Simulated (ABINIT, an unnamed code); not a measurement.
# ZnSiAs2 (I-42d): one start, several treatments of the self-energy

How much does the gap of ZnSiAs2 (I-42d) depend on the approximation to the self-energy?

Program: ABINIT 10.8.3. Level of theory: LDA and many-body steps on it, plane waves. Results are calculated unless marked as measured.

This is a report of a sequence of runs, with most program output left out.

## 1. Starting point

The structure is tetragonal, space group I-42d (No. 122). The conventional cell has a = 5.607 Å, b = 5.607 Å, c = 10.939 Å, α = 90.00°, β = 90.00°, γ = 90.00°. Zn has 4 As at 2.45 Å nearest. Nearest to Si lie 4 As at 2.37 Å. As has 2 Si at 2.37 Å and 2 Zn at 2.45 Å nearest. Farther neighbours are not listed.

The cell and positions are those that the Materials Project relaxed with its own functionals (PBE, PBE+U or r2SCAN), kept fixed.

## 2. Empty states on the mesh, 2×2×2 mesh, 383 bands

This step: ABINIT 10.8.3; DFT, LDA, plane waves, norm-conserving pseudopotentials.

The sums over transitions need many empty states on a uniform mesh; this step solves for them.

Input file run.abi:

```
acell 3*1.0 Angstrom
rprim 
  -2.803481440100 2.803481440100 5.469340040600
  2.803481440100 -2.803481440100 5.469340040600
  2.803481440100 2.803481440100 -5.469340040600
ntypat 3
znucl 30 14 33
natom 8
typat 1 1 2 2 3 3 3 3
xred 
  0.000000000000 0.000000000000 0.000000000000
  0.750000000000 0.250000000000 0.500000000000
  0.500000000000 0.500000000000 0.000000000000
  0.250000000000 0.750000000000 0.500000000000
  0.875000000000 0.862208280000 0.487208280000
  0.137791720000 0.625000000000 0.012791720000
  0.612208280000 0.125000000000 0.987208280000
  0.375000000000 0.387791720000 0.512791720000
pp_dirpath "pseudos"
pseudos "Zn.upf, Si.upf, As.upf"
ecut 44
ngkpt 2 2 2
nshiftk 1
shiftk 0 0 0
kptopt 1
chksymbreak 0
iscf -2
irdden 1
istwfk *1
nband 383
nbdbuf 34
tolwfr 1e-09
nstep 60
prtvol 0
indata_prefix "in"
outdata_prefix "out"
tmpdata_prefix "tmp"
```

Started as:

```console
$ OMP_NUM_THREADS=4 mpirun -n 4 abinit run.abi > log
```

It took 4.1 min on 4 MPI ranks of Arm Neoverse V1, shared host; peak memory 0.93 GiB.

This step gave:

* gap: 0.9334 eV
* k of the valence top: 0, 0, 0
* k of the conduction bottom: 0, 0, 0
* least direct gap: 0.9334 eV
* k points computed: 4
* lowest point of the top converged band, above the valence top: 71.1553 eV

On this mesh the gap is 0.933 eV.

The density comes from a self-consistent run that is not shown.

## 3. Screening, 2×2×2 mesh, 183 bands, screening to 114.3 eV

The RPA dielectric matrix is built and inverted for each q.

This step: RPA screening on LDA, plane waves, norm-conserving pseudopotentials.

Edit run.abi of step 2 so:

```diff
@@ -26,10 +26,11 @@
 chksymbreak 0
-iscf -2
-irdden 1
 istwfk *1
-nband 383
-nbdbuf 34
-tolwfr 1e-09
-nstep 60
-prtvol 0
+occopt 1
+irdwfk 1
+optdriver 3
+nband 183
+ecuteps 4.2
+inclvkb 2
+awtr 1
+symchi 1
 indata_prefix "in"
@@ -37 +38,2 @@
 tmpdata_prefix "tmp"
+gwmem 10
```

Started as:

```console
$ OMP_NUM_THREADS=1 mpirun -n 16 abinit run.abi > log
```

It took 15 min on 16 MPI ranks; peak memory 8.4 GiB; 3.9 h of CPU time.

Numbers from this step:

```yaml
eps_infinity_with_local_fields_on_this_mesh_along_the_program_s_q_direction: 42.50
the_same_without_local_fields: 45.87
plasma_frequency: 33.51 eV
plane_waves_in_the_screening_matrix: 461
```

Local fields lower ε∞ by 7 %. On a Γ-centred mesh this coarse the value itself is usually too large, while a short band sum pulls it down.

## 4. G0W0, Godby-Needs plasmon pole

The self-energy is evaluated for the states that the input lists, and the levels follow from it, in one-shot runs by the linearised quasiparticle equation.

This step: G0W0 on LDA, plane waves, norm-conserving pseudopotentials.

Edit run.abi of step 3 so:

```diff
@@ -29,8 +29,15 @@
 irdwfk 1
-optdriver 3
+optdriver 4
 nband 183
+gwcalctyp 0
+ecutsigx 44
+symsigma 1
+nkptgw 1
+kptgw 
+  0.0000000000 0.0000000000 0.0000000000
+bdgw 
+  68 72
 ecuteps 4.2
-inclvkb 2
-awtr 1
-symchi 1
+irdscr 1
+ppmodel 1
 indata_prefix "in"
@@ -38,2 +45,2 @@
 tmpdata_prefix "tmp"
-gwmem 10
+gwmem 00
```

It took 48 s on 16 MPI ranks; peak memory 18 GiB.

Numbers from this step:

```yaml
g0w0_gap_on_the_points_computed: 1.132 eV
starting_gap_on_the_mesh: 0.9334 eV
k_of_the_valence_top: 0, 0, 0
k_of_the_conduction_bottom: 0, 0, 0
z_at_the_valence_top: 0.801
z_at_the_conduction_bottom: 0.812
least_direct_g0w0_gap_on_the_computed_points: 1.132 eV
```

The gap on the mesh goes from 0.93 eV to 1.13 eV, a correction of +0.20 eV.

## 5. G0W0, Engel-Farid plasmon pole

Edit run.abi of step 4 so:

```diff
@@ -41,3 +41,3 @@
 irdscr 1
-ppmodel 1
+ppmodel 4
 indata_prefix "in"
```

Elapsed: 49 s, on 16 MPI ranks; peak memory 18 GiB.

Numbers from this step:

| Quantity | Value |
| --- | --- |
| G0W0 gap on the points computed | 1.140 eV |
| starting gap on the mesh | 0.9334 eV |
| k of the valence top | 0, 0, 0 |
| k of the conduction bottom | 0, 0, 0 |
| Z at the valence top | 0.813 |
| Z at the conduction bottom | 0.823 |
| least direct G0W0 gap on the computed points | 1.140 eV |

Against G0W0 in ABINIT (2×2×2 mesh, 183 bands, screening to 114.3 eV, Godby-Needs plasmon pole), the gap moves by +0.008 eV.

## 6. G0W0, Hybertsen-Louie plasmon pole

Edit run.abi of step 5 so:

```diff
@@ -41,3 +41,3 @@
 irdscr 1
-ppmodel 4
+ppmodel 2
 indata_prefix "in"
```

It took 48 s on 16 MPI ranks; peak memory 18 GiB; 13 min of CPU time.

This step gave:

```yaml
g0w0_gap_on_the_points_computed: 1.036 eV
starting_gap_on_the_mesh: 0.9334 eV
k_of_the_valence_top: 0, 0, 0
k_of_the_conduction_bottom: 0, 0, 0
least_direct_g0w0_gap_on_the_computed_points: 1.036 eV
```

Against G0W0 in ABINIT (2×2×2 mesh, 183 bands, screening to 114.3 eV, Godby-Needs plasmon pole), the gap moves by −0.096 eV.

## 7. One-shot Hartree-Fock

This step: one-shot Hartree-Fock on LDA, plane waves, norm-conserving pseudopotentials.

Edit run.abi of step 6 so:

```diff
@@ -30,4 +30,4 @@
 optdriver 4
-nband 183
-gwcalctyp 0
+nband 74
+gwcalctyp 5
 ecutsigx 44
@@ -39,5 +39,4 @@
   68 72
-ecuteps 4.2
-irdscr 1
-ppmodel 2
+ixc_sigma 40
+fftgw 31
 indata_prefix "in"
```

Run time: 31 s. Hardware: 16 MPI ranks; peak memory 18 GiB; 8.1 min of CPU time.

This step gave:

| Quantity | Value |
| --- | --- |
| quasiparticle gap on the points computed | 6.004 eV |
| starting gap on the mesh | 0.9334 eV |
| k of the valence top | 0, 0, 0 |
| k of the conduction bottom | 0, 0, 0 |
| least direct quasiparticle gap on the computed points | 6.004 eV |

Against G0W0 in ABINIT (2×2×2 mesh, 183 bands, screening to 114.3 eV, Godby-Needs plasmon pole), the gap moves by +4.872 eV.

## 8. Side by side

Times are wall times on 16 MPI ranks of Arm Neoverse V1, shared host, good to a factor of about two. A run's time includes the screening step that it read.

```csv
run,mesh,bands,screening cutoff (eV),DFT gap (eV),gap on the mesh (eV),direct (eV),ε∞ used,time
"G0W0, Godby-Needs plasmon pole",2×2×2,183,114.3,0.933,1.132,1.132,42.50,16 min
"G0W0, Engel-Farid plasmon pole",2×2×2,183,114.3,0.933,1.140,1.140,42.50,16 min
"G0W0, Hybertsen-Louie plasmon pole",2×2×2,183,114.3,0.933,1.036,1.036,42.50,16 min
one-shot Hartree-Fock,2×2×2,-,-,0.933,6.004,6.004,-,31 s
```

## 9. Summary of results

```json
{"G0W0, Godby-Needs plasmon pole": "1.132 eV", "G0W0, Engel-Farid plasmon pole": "1.140 eV", "G0W0, Hybertsen-Louie plasmon pole": "1.036 eV", "one-shot Hartree-Fock": "6.004 eV", "known limits": "not at the basis limit; mesh may overstate the screening; no spin-orbit coupling; coarse k mesh"}
```

**Reading.** G0W0, Engel-Farid plasmon pole: +0.008 eV against G0W0, Godby-Needs plasmon pole. G0W0, Hybertsen-Louie plasmon pole: −0.096 eV against G0W0, Godby-Needs plasmon pole. One-shot Hartree-Fock: +4.872 eV against G0W0, Godby-Needs plasmon pole. Bare exchange alone opens the gap to 6.00 eV; against G0W0, correlation takes back 4.87 eV. Bands and cutoff are finite, so the gap is not at the basis limit. The miss can reach some tenths of an eV and take either sign; the mesh is an error of its own. In the G0W0 runs levels were corrected at 1 k point alone, so a gap called «on the mesh» is the least over those, and an edge elsewhere would be missed. The 2×2×2 mesh is coarse for this cell, which bears on the long-range parts of exchange and screening. For the LDA start: The RPA ε∞ on this mesh reaches over 25; with a narrow direct gap a coarse mesh can overstate it, and the correction is then too small. The many-body steps are scalar-relativistic: spin-orbit coupling is not in them.

[Paths, hosts, dates, memory and timing lines, banners, echoed tables and standing remarks are left out of the program output.]

[Logs are printed without paths, hosts, clocks, repeated set-up lines and the standing remarks that a program may print on its own settings, such as how far it seeks lower states.]

[Runs of the session that timed out or met a known fault of the program may be left out.]

[Hosts, paths, dates, database ids (printed as entryN), source tags and the programs' standing remarks are cut or masked in the printed files.]

[G0W0 gaps are taken among the corrected bands and points alone; a level outside them can change the order at an edge.]

[Where the unnamed code stands beside ABINIT at settings called matched, ABINIT's density can come from a denser mesh and the files from another edition; pairs whose starting gaps differed by over 0.03 eV were left out, so agreement reads better than it is.]
